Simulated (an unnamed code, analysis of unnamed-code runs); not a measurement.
# Substitutional N in diamond: charge-transition level, PBE, part 2 of 2

Subject: substitutional N in diamond. Wanted: its charge-transition level, in one set-up (PBE, 64-site cell, PBE lattice, 300 eV, k: the single point 1/4 1/4 1/4 then 2x2x2 shifted 0.5 0.5 0.5, started with the impurity moved along one bond). The model is a cell of 64 host atoms with 1 C taken out and 1 N put in. The level is the Fermi energy at which two charge states have equal formation energy, after a correction for the images of the charge. This set-up takes another basis size than the usual one.

unnamed code; PBE, 64-site cell, PBE lattice, 300 eV, k: the single point 1/4 1/4 1/4 then 2x2x2 shifted 0.5 0.5 0.5, started with the impurity moved along one bond.

So far: The structure; Relaxation, charge +1.

### 3. Single point, charge +1

The relaxed structure is kept, and the final numbers are taken at the final level and k-points.

This step: plane-wave PAW DFT, PBE; single point of a defect supercell.

Input file point0/input.yaml:

```yaml
crystal:
  lattice:
    - [7.14071261, 0.0, 0.0]
    - [0.0, 7.14071261, 0.0]
    - [0.0, 0.0, 7.14071261]
  atoms:
    - { symbol: C, position: [0.00035963, 7.4876e-05, 0.249518679] }
    - { symbol: C, position: [0.000358442, 0.249625412, -2.8504e-05] }
    - { symbol: C, position: [0.249904826, 7.6836e-05, -2.9043e-05] }
    - { symbol: C, position: [0.24901653, 0.248736033, 0.248628008] }
    - { symbol: C, position: [0.125652141, 0.125367546, 0.37607877] }
    - { symbol: C, position: [0.125650616, 0.376180533, 0.125266309] }
    - { symbol: C, position: [0.376461165, 0.125367651, 0.125268305] }
    - { symbol: "N", position: [0.375324679, 0.375044537, 0.374940814] }
    - { symbol: C, position: [0.00028137, -3.352e-06, 0.750059417] }
    - { symbol: C, position: [0.000139656, 0.2501098, 0.499979895] }
    - { symbol: C, position: [0.250396078, -0.000146221, 0.499980756] }
    - { symbol: C, position: [0.250399077, 0.250116499, 0.750303083] }
    - { symbol: C, position: [0.125427412, 0.125146486, 0.875127399] }
    - { symbol: C, position: [0.12579799, 0.374415445, 0.625020544] }
    - { symbol: C, position: [0.374698447, 0.125511004, 0.625022202] }
    - { symbol: C, position: [0.375602642, 0.375320655, 0.875208694] }
    - { symbol: C, position: [0.00013965, 0.500085271, 0.250008142] }
    - { symbol: C, position: [0.00028127, 0.750164351, -0.000110651] }
    - { symbol: C, position: [0.250396228, 0.50008682, -0.000251396] }
    - { symbol: C, position: [0.250400456, 0.750408818, 0.250010656] }
    - { symbol: C, position: [0.125799008, 0.625121504, 0.374315968] }
    - { symbol: C, position: [0.125428852, 0.875228279, 0.125048295] }
    - { symbol: C, position: [0.374701084, 0.625122905, 0.125412937] }
    - { symbol: C, position: [0.375603983, 0.875310591, 0.375219736] }
    - { symbol: C, position: [0.000548737, 0.500490997, 0.749936894] }
    - { symbol: C, position: [0.000551751, 0.750044006, 0.500389671] }
    - { symbol: C, position: [0.249491955, 0.501345558, 0.501244047] }
    - { symbol: C, position: [0.249992506, 0.750026974, 0.749921975] }
    - { symbol: C, position: [0.125489003, 0.625398529, 0.875197603] }
    - { symbol: C, position: [0.125489917, 0.875295813, 0.625299263] }
    - { symbol: C, position: [0.376624797, 0.625193548, 0.625090709] }
[... 27 lines left out ...]
    - { symbol: C, position: [0.750819115, 0.500207083, 0.500101847] }
    - { symbol: C, position: [0.750549266, 0.750263501, 0.750156875] }
    - { symbol: C, position: [0.625765865, 0.625484703, 0.875299446] }
    - { symbol: C, position: [0.625765786, 0.875398886, 0.625384319] }
    - { symbol: C, position: [0.875687388, 0.625481257, 0.625381554] }
    - { symbol: C, position: [0.875587705, 0.87530296, 0.875203621] }
  host:
    repeats: [2, 2, 2]
    atoms:
      - { symbol: C, position: [0.0, 0.0, 0.5] }
      - { symbol: C, position: [0.0, 0.5, 0.0] }
      # ... 6 more atoms of the perfect host
total_charge: 1
basis:
  ecutwfc: 300
  xc_grid: 2
hamiltonian:
  xc: pbe
kpoints:
  mp_grid: { grid: [2, 2, 2], shift: [0.5, 0.5, 0.5] }
scf:
  occupations: { method: fermi_dirac, width: 0.01 }
  max_iter: 120
output:
  forces: true
  charged_corrections:
    epsilon: 5.85
    static_epsilon: 5.85
    defect_position: [0.375, 0.375, 0.375]
  eigenvalues: true
checkpoint:
  read: "../relax0.run"
  write: "../point0.run"
  compress: false
  write_wavefunctions: true
  write_every: 100000
```

Run with:

```
> dft run input.yaml --threads 2 --pin off --max-ram 3768MiB --backend cpu --events-out ev --progress --plain --runs-dir out
```

Numbers of over 12 decimals in the logs are rounded to 6 here.

Log:

```text
[...]
Warning: the atoms were moved onto the symmetric positions of the space group found under crystal.symmetry.tolerance 1.0e-5 (fractional; [...]
[...]
Warning: checkpoint.read: the run can stay near the saved state's solution: 61 site(s) moved relative to the saved geometry (max |Δs| = 4.691e-6 fractional); [...]
[...]
Crystal: 64 atoms, lattice volume = 364.103 Å³
Basis set: ecut = 300 eV, 4337 PW (Γ), exchange–correlation on 90×90×90 points (8 copies of the dense FFT grid, shifted against one another)
Bands: 192, of which v1, the nominal top of the filled ones, is band 128 counted from 1 (127 counted from 0)
Symmetry: 6 space group operations
[...]
k-points: 2 of 8 (time reversal used)
[...]
iter 1 solved again at ethr=7.04e-6 eV; its pass at ethr=3.10e-3 eV (dr2=1.80e-2 eV) is discarded
[...]
atom   1  C      0.06313491     0.06313491     0.07005969
  atom   2  C      0.06313491     0.07005969     0.06313491
  [... 1 atom left out ...]
  atom   4  C      0.06135385     0.06135385     0.06135385
  atom   5  C     -0.04998664    -0.04998664    -0.06350106
  atom   6  C     -0.04998664    -0.06350106    -0.04998664
  atom   7  C     -0.06350106    -0.04998664    -0.04998664
  atom   8  N      0.03870616     0.03870616     0.03870616
  [... 5 atoms left out ...]
  atom  14  C     -0.04637432    -0.05448311    -0.04522028
  [... 6 atoms left out ...]
  atom  21  C     -0.04637432    -0.04522028    -0.05448311
  [... 5 atoms left out ...]
  atom  27  C     -0.01218920     0.01362124     0.01362124
  [... 14 atoms left out ...]
  atom  42  C      0.01362124    -0.01218920     0.01362124
  [... 6 atoms left out ...]
  atom  49  C      0.01362124     0.01362124    -0.01218920
  [... 15 atoms left out ...]
  max |Σ_I F_I| component: 2.75e-6 eV/Å
--- Charged-cell corrections in eV (Makov–Payne, q = +1.000 e, ε = 5.850) ---
[...]
E_corr1          = +0.489023  (monopole, q²α_M/2εL)
[...]
--- Band table (eV) ---
[...]
[key lines of the parts left out:]
SCF converged after 6 iterations
Free energy (F): -16191.075638 eV
Fermi energy:    15.003941 eV
```

The job ended after 4.4 s (2 threads of Intel Xeon 6975P-C (Granite Rapids), shared host; peak memory 0.74 GiB; 8.5 s of CPU time).

Numbers from this step:

```yaml
free_energy: -16191.0756 eV
```

The series, run alike:

```tsv
run	outcome	energy less the first (eV)	moment (μB)	time
single point, charge +1	converged	0.0000	0.00	4.4 s
single point, charge 0	converged	16.6205	1.00	9.9 s
```

### 4. Charge-transition levels

A charged cell feels its images and has its own zero of potential; this step corrects both and places the level between the host's band edges.

This step: place-levels on PBE runs: charge-transition levels with image-charge correction and potential alignment at the atomic sites.

Input file levels.yaml:

```yaml
host:
  run: host.point.run
  levels_from: { run: edges.run }
states: [point0.run, point1.run]
geometry_from:
  point0.run: relax0.run
  point1.run: relax1.run
  host.point.run: host.relax.run
```

Run with:

```
> dft place-levels levels.yaml -- --threads 2 --pin off --max-ram 3768MiB
```

Log:

```text
(+1/0) 2.849 eV above the valence edge, 1.213 eV under the conduction edge
  edges by pbe of host.levels_from (edges.run), its mesh sampled to repeats of 27.77 Å (the valence edge +0.663 eV and the conduction edge -0.842 eV from those of the host's own run), gap 4.062 eV; the host is sampled to repeats of 20.20 Å
  the defect's cells are sampled to repeats of 20.20 Å, like sampling
  charge +1: -16190.6455 eV with its correction of +0.430 eV, at epsilon 5.85, aligned at sites: -0.0589 eV, mean over 35 atomic sites at or beyond 3.57 Å from the host's site at [0.3751, 0.3751, 0.3751] by the defect at [0.3750, 0.3750, 0.3750], with [...]
  charge 0: +0.000 eV for its dipole among its images, +0.006 omitted
  of states[0] (point0.run): how wide its charge is, is not read beside other atoms or cores, and a band state would take no correction. [...]
```

Wall time 0.12 s (2 threads).

This step gave:

```yaml
gap: 4.062 eV
```

### 5. What came out

* static dielectric constant used: 5.8
* band gap of the host: 4.06 eV
* (plus 1/0) level below the conduction-band bottom: 1.21 eV
* time of the whole chain: 61 s on 2 threads

**Reading.** (+1/0) level below the conduction-band bottom: computed 1.21 eV, measured 1.7 eV; 0.49 eV shallower than the measurement. The level is counted in a gap of 4.06 eV, and the correction is screened by a dielectric constant of 5.8 from a linear-response run on the host (PBE). Levels hang on the band edges, which semilocal functionals place too close together. Limits: the cell was relaxed at this lower cutoff, where the basis error moves the lattice constant; the periodic copies of the defect are only 7.1 Å apart.

[Logs are printed without paths, hosts, clocks, repeated set-up lines and the standing remarks that a program may print on its own settings, such as how far it seeks lower states.]

[Hosts, paths, dates, database ids (printed as entryN), source tags and the programs' standing remarks are cut or masked in the printed files.]

[For some hosts the program warned that the k-mesh of the response run may be too coarse for force constants and the static dielectric constant; such warnings are not shown here.]
